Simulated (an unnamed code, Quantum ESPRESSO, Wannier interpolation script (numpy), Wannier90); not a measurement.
# MnPt3: anomalous Hall and Nernst conductivities from Wannier functions, part 2 of 4

Wanted: a Wannier model of MnPt3 with spin–orbit coupling, checked against the run, and its Hall response.

Quantum ESPRESSO and Wannier90; PBE, plane waves, spinors with spin–orbit coupling; Wannier interpolation.

So far. Step 2 (The state with spin–orbit coupling): The run ends ferromagnetic, in the typed pattern.

## 7. Check of the interpolation

Level of this step: PBE plane-wave DFT on spinors with spin-orbit coupling, PseudoDojo norm-conserving fully relativistic potentials; Wannier interpolation (Wannier90).

Before any sum the model is held against the path.

Input file w.win:

```
(the same file with)
geninterp = true
```

On the command line:

```sh
OMP_NUM_THREADS=1 postw90.x w > geninterp.out
```

Log:

```text
[excerpt: banners, tables of k-points and intermediate centres left out]
                                    SYSTEM
                                    ------
                              Lattice Vectors (Ang)
                    a_1     3.900000   0.000000   0.000000
                    a_2     0.000000   3.900000   0.000000
                    a_3     0.000000   0.000000   3.900000
                   Unit Cell Volume:      59.31900  (Ang^3)
                        Reciprocal-Space Vectors (Ang^-1)
                    b_1     1.611073   0.000000   0.000000
                    b_2     0.000000   1.611073   0.000000
                    b_3     0.000000   0.000000   1.611073
 *----------------------------------------------------------------------------*
 |   Site       Fractional Coordinate          Cartesian Coordinate (Ang)     |
 +----------------------------------------------------------------------------+
 | mn   1   0.00000   0.00000   0.00000   |    0.00000   0.00000   0.00000    |
 | pt   1   0.00000   0.50000   0.50000   |    0.00000   1.95000   1.95000    |
 | pt   2   0.50000   0.00000   0.50000   |    1.95000   0.00000   1.95000    |
 | pt   3   0.50000   0.50000   0.00000   |    1.95000   1.95000   0.00000    |
 *----------------------------------------------------------------------------*
 *-------------------------------- POSTW90 -----------------------------------*
 |  Number of Wannier Functions               :                72             |
 |  Number of electrons per state             :                 1             |
 |  Scissor shift applied to conduction bands :             0.000             |
 |  Number of valence bands                   :       not defined             |
 |  Fermi energy (eV)                         :             0.000             |
[... cut ...]
 |  Global interpolation k-points defined     :                 F             |
 *----------------------------------------------------------------------------*
 *----------------------------------------------------------------------------*
 *------------------------Generic Band Interpolation--------------------------*
 |  Compute Properties at given k-points      :                 T             |
 |  Calculate band gradients                  :                 F             |
 |  Write data into a single file             :                 T             |
 *----------------------------------------------------------------------------*
 *---------------------------------- K-MESH ----------------------------------*
 +----------------------------------------------------------------------------+
 |                    Distance to Nearest-Neighbour Shells                    |
 |                    ------------------------------------                    |
 |          Shell             Distance (Ang^-1)          Multiplicity         |
 |          -----             -----------------          ------------         |
 +----------------------------------------------------------------------------+
 | The b-vectors are chosen automatically                                     |
 | The following shells are used:                       1                     |
 +----------------------------------------------------------------------------+
 |                        Shell   # Nearest-Neighbours                        |
 |                        -----   --------------------                        |
 |                          1               6                                 |
 +----------------------------------------------------------------------------+
 | Completeness relation is fully satisfied [Eq. (B1), PRB 56, 12847 (1997)]  |
 +----------------------------------------------------------------------------+
 |                  b_k Vectors (Ang^-1) and Weights (Ang^2)                  |
 |                  ----------------------------------------                  |
 |            No.         b_k(x)      b_k(y)      b_k(z)        w_b           |
 |            ---        --------------------------------     --------        |
 +----------------------------------------------------------------------------+
 |                           b_k Directions (Ang^-1)                          |
 |                           -----------------------                          |
 |            No.           x           y           z                         |
 |            ---        --------------------------------                     |
 +----------------------------------------------------------------------------+
 Reading restart information from file w.chk :
 written on   at 20:53:49 ... done
 *---------------------------------------------------------------------------*
 |                      Generic Band Interpolation routines                  |
 *---------------------------------------------------------------------------*
 |                                All done.                                  |
 *---------------------------------------------------------------------------*
 *===========================================================================*
 *===========================================================================*
 All done: postw90 exiting
```

Wannier model against the run's bands. Electronic bands along the path, in eV, zero at the Fermi level; # counts the bands kept:

```
  point    #32    #33    #34    #35    #36    #37   #38   #39
      Γ   0.71   0.83   0.83   0.95   1.29   1.33  1.39  1.45
halfway  -0.64  -0.33  -0.26  -0.18   0.55   0.69  1.49  1.50
      X  -1.25  -0.66  -0.59  -0.34   0.54   0.66  0.93  0.94
halfway  -1.00  -0.79  -0.65  -0.49  -0.27  -0.13  1.24  1.41
      M  -1.54  -1.45  -1.41  -1.18   0.60   1.26  1.28  1.49
halfway  -0.81  -0.61  -0.36  -0.25  -0.20   1.44  1.53  1.55
      Γ   0.71   0.83   0.83   0.95   1.29   1.33  1.39  1.45
halfway  -0.50  -0.42  -0.34   0.22   0.33   1.36  1.37  1.77
      R  -0.51  -0.44  -0.19  -0.16  -0.12  -0.04  0.28  0.36
halfway  -0.73  -0.59  -0.47  -0.40  -0.12  -0.02  1.21  1.53
      X  -1.25  -0.66  -0.59  -0.34   0.54   0.66  0.93  0.94
```

The same for DFT:

```csv
point,#32,#33,#34,#35,#36,#37,#38,#39
Γ,0.71,0.83,0.83,0.95,1.29,1.33,1.39,1.45
X,-1.25,-0.66,-0.59,-0.34,0.54,0.66,0.93,0.94
M,-1.54,-1.45,-1.41,-1.18,0.60,1.26,1.28,1.49
Γ,0.71,0.83,0.83,0.95,1.29,1.33,1.39,1.45
R,-0.51,-0.44,-0.19,-0.16,-0.12,-0.04,0.28,0.36
X,-1.25,-0.66,-0.59,-0.34,0.54,0.66,0.93,0.94
```

Read from the output:

```
miss along the path near the Fermi energy, r.m.s.  : 0.0066 eV
miss along the path near the Fermi energy, largest : 0.0367 eV
```

## 8. Hall conductivity by postw90

postw90 sums the same curvature point by point at zero temperature, here on a coarse mesh as a check of size and sign.

Input file w.win:

```
(the same file with)
berry = true
berry_task = ahc
berry_kmesh = 16 16 16
berry_curv_adpt_kmesh = 3
berry_curv_adpt_kmesh_thresh = 200
fermi_energy_min = 20.7121
fermi_energy_max = 22.7121
fermi_energy_step = 0.1
```

On the command line:

```sh
OMP_NUM_THREADS=1 mpirun -n 8 postw90.x w > ahc.out
```

Log:

```text
[excerpt: banners, tables of k-points and intermediate centres left out]
                                    SYSTEM
                                    ------
                              Lattice Vectors (Ang)
                    a_1     3.900000   0.000000   0.000000
                    a_2     0.000000   3.900000   0.000000
                    a_3     0.000000   0.000000   3.900000
                   Unit Cell Volume:      59.31900  (Ang^3)
                        Reciprocal-Space Vectors (Ang^-1)
                    b_1     1.611073   0.000000   0.000000
                    b_2     0.000000   1.611073   0.000000
                    b_3     0.000000   0.000000   1.611073
 *----------------------------------------------------------------------------*
 |   Site       Fractional Coordinate          Cartesian Coordinate (Ang)     |
 +----------------------------------------------------------------------------+
 | mn   1   0.00000   0.00000   0.00000   |    0.00000   0.00000   0.00000    |
 | pt   1   0.00000   0.50000   0.50000   |    0.00000   1.95000   1.95000    |
 | pt   2   0.50000   0.00000   0.50000   |    1.95000   0.00000   1.95000    |
 | pt   3   0.50000   0.50000   0.00000   |    1.95000   1.95000   0.00000    |
 *----------------------------------------------------------------------------*
 *-------------------------------- POSTW90 -----------------------------------*
 |  Number of Wannier Functions               :                72             |
 |  Number of electrons per state             :                 1             |
 |  Scissor shift applied to conduction bands :             0.000             |
 |  Number of valence bands                   :       not defined             |
 |  Fermi energy     :      21 steps from   20.712 to   22.712 eV             |
[... cut ...]
 ==========    -5.6164     0.9418 -1379.2672
 Fermi energy (ev):   21.7121
  Points triggering refinement:   37( 0.90%)
 AHC (S/cm)       x          y          z
 ==========    -5.1742   -10.9003 -1202.2388
 Fermi energy (ev):   21.8121
  Points triggering refinement:   48( 1.17%)
 AHC (S/cm)       x          y          z
 ==========     3.9469    -7.8880  -511.8788
 Fermi energy (ev):   21.9121
  Points triggering refinement:    0( 0.00%)
 AHC (S/cm)       x          y          z
 ==========     8.1795     3.6217  -766.3529
 Fermi energy (ev):   22.0121
  Points triggering refinement:    0( 0.00%)
 AHC (S/cm)       x          y          z
 ==========     3.6622     1.0752  -669.7006
 Fermi energy (ev):   22.1121
  Points triggering refinement:    2( 0.05%)
 AHC (S/cm)       x          y          z
 ==========     1.6503     0.6573  -738.1501
 Fermi energy (ev):   22.2121
  Points triggering refinement:    4( 0.10%)
 AHC (S/cm)       x          y          z
 ==========    28.9437   -47.0923  -452.7125
 Fermi energy (ev):   22.3121
  Points triggering refinement:   22( 0.54%)
 AHC (S/cm)       x          y          z
 ==========    -4.9193     1.3253  -354.3854
 Fermi energy (ev):   22.4121
  Points triggering refinement:    0( 0.00%)
 AHC (S/cm)       x          y          z
 ==========     0.2003    -1.1940  -371.8034
 Fermi energy (ev):   22.5121
  Points triggering refinement:    0( 0.00%)
 AHC (S/cm)       x          y          z
 ==========    -1.1674    -2.2886  -308.3615
 Fermi energy (ev):   22.6121
  Points triggering refinement:    8( 0.20%)
 AHC (S/cm)       x          y          z
 ==========     5.2060    -4.8330  -395.4579
 Fermi energy (ev):   22.7121
  Points triggering refinement:    0( 0.00%)
 AHC (S/cm)       x          y          z
 ==========    -1.7186    -0.0395  -413.7590
 *===========================================================================*
 *===========================================================================*
 All done: postw90 exiting
```

T = 0 K, mesh [16, 16, 16]. Table of anomalous Hall conductivity by shift of the Fermi energy, zero at the Fermi energy typed for the model:

```csv
shift of the Fermi energy (eV),yz (S/cm),zx (S/cm),xy (S/cm)
-1.000,-55.4,35.3,-798
-0.900,-11.5,14.7,-896
-0.800,30.7,-16.5,-1046
-0.700,-6,8.2,-1334
-0.600,4.5,-10.7,-1376
-0.500,-12,25.5,-1317
-0.400,5.2,24.5,-1984
-0.300,-2.7,-16.9,-2438
-0.200,6.1,-12.4,-1408
-0.100,-5.6,0.9,-1379
0.000,-5.2,-10.9,-1202
0.100,3.9,-7.9,-512
0.200,8.2,3.6,-766
0.300,3.7,1.1,-670
0.400,1.7,0.7,-738
0.500,28.9,-47.1,-453
0.600,-4.9,1.3,-354
0.700,0.2,-1.2,-372
0.800,-1.2,-2.3,-308
0.900,5.2,-4.8,-396
1.000,-1.7,0,-414
```

The scan is centred on the Fermi energy typed for the model. At zero temperature and on this coarse mesh it is a rough check: at zero shift it gives (-5, -11, -1202) S/cm, and the dense sum at 300 K, made further on, gives (0, 0, -1321) at a Fermi energy moved by -33 meV.

(Part 2 of 4 ends here.)

[Logs and program files are shortened in this print: banners, set-up blocks, solver, clock and traceback lines can be left out without a mark of their own.]

[Logs are printed without paths, hosts, clocks, repeated set-up lines and the standing remarks that a program may print on its own settings, such as how far it seeks lower states.]

[Hosts, paths, dates, database ids (printed as entryN), source tags and the programs' standing remarks are cut or masked in the printed files.]

[Where a cell is said to come from a database of computed structures, the database is the Materials Project.]

[Lattice constants of own cells that a recipe calls measured were typed without a cited source.]

[This study's Quantum ESPRESSO runs used version 7.5.]
